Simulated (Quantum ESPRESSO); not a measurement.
## BaF2 (Frankdicksonite): from Born charge to LO-TO splitting

Aim: work out the LO frequency and the static dielectric constant of BaF2 (Frankdicksonite) from one linear-response run, then check them.

Calculated with Quantum ESPRESSO 7.5; DFT LDA, scalar-relativistic, plane waves, PseudoDojo norm-conserving pseudopotentials.

### 1. The relaxed structure

Symmetry: Fm-3m, No. 225, cubic system. Conventional cell: a = 6.060 Å, b = 6.060 Å, c = 6.060 Å, α = 90.00°, β = 90.00°, γ = 90.00°. Ba has 8 F at 2.62 Å nearest. F has 4 Ba at 2.62 Å nearest. Farther neighbours and most contacts between anions are not listed.

As a file:

```cif
data_structure
_symmetry_space_group_name_H-M 'Fm-3m'
_symmetry_Int_Tables_number 225
_cell_length_a 6.0599
_cell_length_b 6.0599
_cell_length_c 6.0599
_cell_angle_alpha 90.000
_cell_angle_beta 90.000
_cell_angle_gamma 90.000
_cell_volume 222.54
loop_
_atom_site_label
_atom_site_type_symbol
_atom_site_symmetry_multiplicity
_atom_site_Wyckoff_symbol
_atom_site_fract_x
_atom_site_fract_y
_atom_site_fract_z
_atom_site_occupancy
Ba1 Ba 4 a 0.00000 0.00000 0.00000 1
F1 F 8 c 0.75000 0.25000 0.75000 1
```

This is the cell after its relaxation at this level of theory, not the database cell from which that began.

### 2. What the response run gave

A linear-response run on the relaxed cell, with the response to an electric field; only its zone-centre results are used. Cutoff 84 Ry, k mesh 8×8×8.

The log of the run:

```text
[banners, grids, parts of the stress and lines that vanish by symmetry left out]
Program PHONON v.7.5
     Reading xml data from directory:

[...]
Exchange-correlation= PW
                           (   1   4   0   0   0   0   0)
[...]
kinetic-energy cut-off    =      84.0000  Ry
     charge density cut-off    =     336.0000  Ry
     convergence threshold     =      1.0E-18
[...]
Exchange-correlation= PW
                           (   1   4   0   0   0   0   0)
[...]
q = (   0.0000000   0.0000000   0.0000000 )
     49 Sym.Ops. (with q -> -q+G )
     G cutoff =  558.0632  (  39189 G-vectors)     FFT grid: ( 48, 48, 48)
     number of k points=    29
[...]
Mode symmetry, O_h (m-3m)  point group:
[...]
Dielectric constant
[...]
End of electric fields calculation
          Dielectric constant in cartesian axis
          (       2.449217195       0.000000000      -0.000000000 )
          (       0.000000000       2.449217195      -0.000000000 )
          (      -0.000000000      -0.000000000       2.449217195 )
          Effective charges (d Force / dE) in cartesian axis without acoustic sum rule applied (asr)
           atom    1  Ba    Mean Z*:        2.61733
      Ex  (        2.61733       -0.00000       -0.00000 )
      Ey  (        0.00000        2.61733        0.00000 )
      Ez  (       -0.00000        0.00000        2.61733 )
           atom    2  F     Mean Z*:       -1.30871
      Ex  (       -1.30871        0.00000        0.00000 )
      Ey  (        0.00000       -1.30871        0.00000 )
      Ez  (        0.00000        0.00000       -1.30871 )
           atom    3  F     Mean Z*:       -1.30871
      Ex  (       -1.30871       -0.00000       -0.00000 )
      Ey  (       -0.00000       -1.30871       -0.00000 )
      Ez  (       -0.00000       -0.00000       -1.30871 )
          Effective charges Sum: Mean:       -0.00010
[...]
Effective charges (d Force / dE) in cartesian axis with asr applied:
           atom    1  Ba    Mean Z*:        2.61736
[...]
atom    2  F     Mean Z*:       -1.30868
[...]
atom    3  F     Mean Z*:       -1.30868
[...]
Representation #   1 modes #   1   2   3
[...]
End of self-consistent calculation
     Convergence has been achieved
     Representation #   2 modes #   4   5   6
[...]
End of self-consistent calculation
     Convergence has been achieved
     Representation #   3 modes #   7   8   9
[...]
End of self-consistent calculation
     Convergence has been achieved
[...]
Dielectric constant in cartesian axis
          (       2.449217195       0.000000000      -0.000000000 )
          (       0.000000000       2.449217195      -0.000000000 )
          (      -0.000000000      -0.000000000       2.449217195 )
          Effective charges (d Force / dE) in cartesian axis without acoustic sum rule applied (asr)
           atom    1  Ba    Mean Z*:        2.61733
      Ex  (        2.61733       -0.00000       -0.00000 )
      Ey  (        0.00000        2.61733        0.00000 )
      Ez  (       -0.00000        0.00000        2.61733 )
           atom    2  F     Mean Z*:       -1.30871
      Ex  (       -1.30871        0.00000        0.00000 )
      Ey  (        0.00000       -1.30871        0.00000 )
      Ez  (        0.00000        0.00000       -1.30871 )
           atom    3  F     Mean Z*:       -1.30871
      Ex  (       -1.30871       -0.00000       -0.00000 )
      Ey  (       -0.00000       -1.30871       -0.00000 )
      Ez  (       -0.00000       -0.00000       -1.30871 )
          Effective charges Sum: Mean:       -0.00010
[...]
Effective charges (d Force / dE) in cartesian axis with asr applied:
           atom    1  Ba    Mean Z*:        2.61736
[...]
atom    2  F     Mean Z*:       -1.30868
[...]
atom    3  F     Mean Z*:       -1.30868
[...]
q = (    0.000000000   0.000000000   0.000000000 )
[...]
freq (    1) =      -0.031296 [THz] =      -1.043924 [cm-1]
     freq (    2) =      -0.031296 [THz] =      -1.043924 [cm-1]
     freq (    3) =      -0.031296 [THz] =      -1.043924 [cm-1]
     freq (    4) =       6.061241 [THz] =     202.181253 [cm-1]
     freq (    5) =       6.061241 [THz] =     202.181253 [cm-1]
     freq (    6) =       6.061241 [THz] =     202.181253 [cm-1]
     freq (    7) =       7.756656 [THz] =     258.734197 [cm-1]
     freq (    8) =       7.756656 [THz] =     258.734197 [cm-1]
     freq (    9) =       7.756656 [THz] =     258.734197 [cm-1]
[...]
Mode symmetry, O_h (m-3m)  point group:
     freq (   1-   3) =         -1.0  [cm-1]   --> T_1u G_15  G_4- I
     freq (   4-   6) =        202.2  [cm-1]   --> T_1u G_15  G_4- I
     freq (   7-   9) =        258.7  [cm-1]   --> T_2g G_25' G_5+ R

   JOB DONE.
```

| quantity | value |
| --- | --- |
| cell volume Ω (Å³) | 55.634 |
| mass of Ba (u) | 137.327 |
| mass of F (u) | 18.998 |
| Born charge of Ba, raw (e) | 2.617 |
| Born charge of F, raw (e) | -1.309 |
| ε∞ | 2.449 |
| ω(TO) after the sum rule (cm⁻¹) | 202.2 |

### 3. The calculation

The charges must sum to zero over the cell; taking off their mean, 0.000 e, leaves Z* = 2.617 e on Ba. In the polar mode Ba moves against the two F, so the reduced mass is μ = 137.33 × 38.00 / 175.32 = 29.762 u.

A longitudinal wave builds up a field that adds to the restoring force: ω(LO)² = ω(TO)² + 4π Z*² / (μ Ω ε∞), in Hartree atomic units. With μ = 54253 electron masses and Ω = 375.44 bohr³ the second term is 1.7256e-06 Ha², or 83121 cm⁻² (1 Ha = 219474.6 cm⁻¹).

So ω(LO) = √(40881 + 83121) = 352.1 cm⁻¹, and by the Lyddane-Sachs-Teller relation ε₀ = ε∞ (ω(LO)/ω(TO))² = 7.43.

### 4. Check against the program

The analysis program adds the same non-analytic term to the full matrix, here for q along (1 0 0).

The log of the run:

```text
[banners, grids, parts of the stress and lines that vanish by symmetry left out]
[banner, memory and clock lines left out]
Program DYNMAT v.7.5

     Reading Dynamical Matrix from file g.dyn
     ...Force constants read
     ...epsilon and Z* read

     Polarizability (A^3 units)
     multiply by 0.674276 for Clausius-Mossotti correction
         6.416050    0.000000   -0.000000
         0.000000    6.416050   -0.000000
        -0.000000   -0.000000    6.416050

     IR activities are in (D/A)^2/amu units

# mode   [cm-1]    [THz]      IR
    1     -0.00   -0.0000    0.0000
    2      0.00    0.0000    0.0000
[...]
8    258.75    7.7570    0.0000
    9    352.14   10.5569    5.3105

[end of the log left out, with the tail of the file of modes that dynmat.x writes under the same name]
```

ε₀ comes from the program's run without a direction of q.

| quantity | by hand | program |
| --- | --- | --- |
| ω(LO) (cm⁻¹) | 352.1 | 352.1 |
| ε₀ | 7.43 | 7.43 |

### 5. Summary of results

- TO mode: 202.2 cm⁻¹
- LO mode: 352.1 cm⁻¹
- static dielectric constant: 7.429

The LO mode of BaF2 (Frankdicksonite) lies at 352 cm⁻¹, 150 cm⁻¹ above the TO mode; the formula meets the program within 0.1 cm⁻¹, as it must for a cubic crystal with one polar mode. ω(LO)² − ω(TO)² goes with Z*²/ε∞: an error of 5 % in ε∞ would move the LO mode by 5.7 cm⁻¹, and semilocal functionals tend to overestimate ε∞. These are harmonic values at zero temperature, at the volume of this functional, for the structure held cubic; stability elsewhere in the zone is no part of this calculation.

Wall times in the study that this comes from, which may hold more runs than are used here (LDA, BaF2, 3 atoms, k-mesh 8×8×8, cutoff 84 Ry), on shared hosts:

| program | run | hardware | runs | wall time |
| --- | --- | --- | --- | --- |
| Quantum ESPRESSO's pw.x | SCF | 4 MPI ranks of Intel Xeon Platinum 8375C at 2.90GHz (Ice Lake) | 1 | 10 s |
| Quantum ESPRESSO's ph.x | phonons by linear response | 4 MPI ranks of Intel Xeon Platinum 8375C at 2.90GHz (Ice Lake) | 1 | 3.5 min |
| Quantum ESPRESSO's dynmat.x | zone-centre modes, IR and Raman | 1 thread of Intel Xeon Platinum 8375C at 2.90GHz (Ice Lake) | 2 | 0.58 s each |

Each time is that of one step. Some steps read the files of earlier runs, which need not all be listed here.

[Host names and launcher messages were left out of these logs when they were recorded.]

[Logs are printed without paths, hosts, clocks, repeated set-up lines and the standing remarks that a program may print on its own settings, such as how far it seeks lower states.]

[Hosts, paths, dates, database ids (printed as entryN), source tags and the programs' standing remarks are cut or masked in the printed files.]
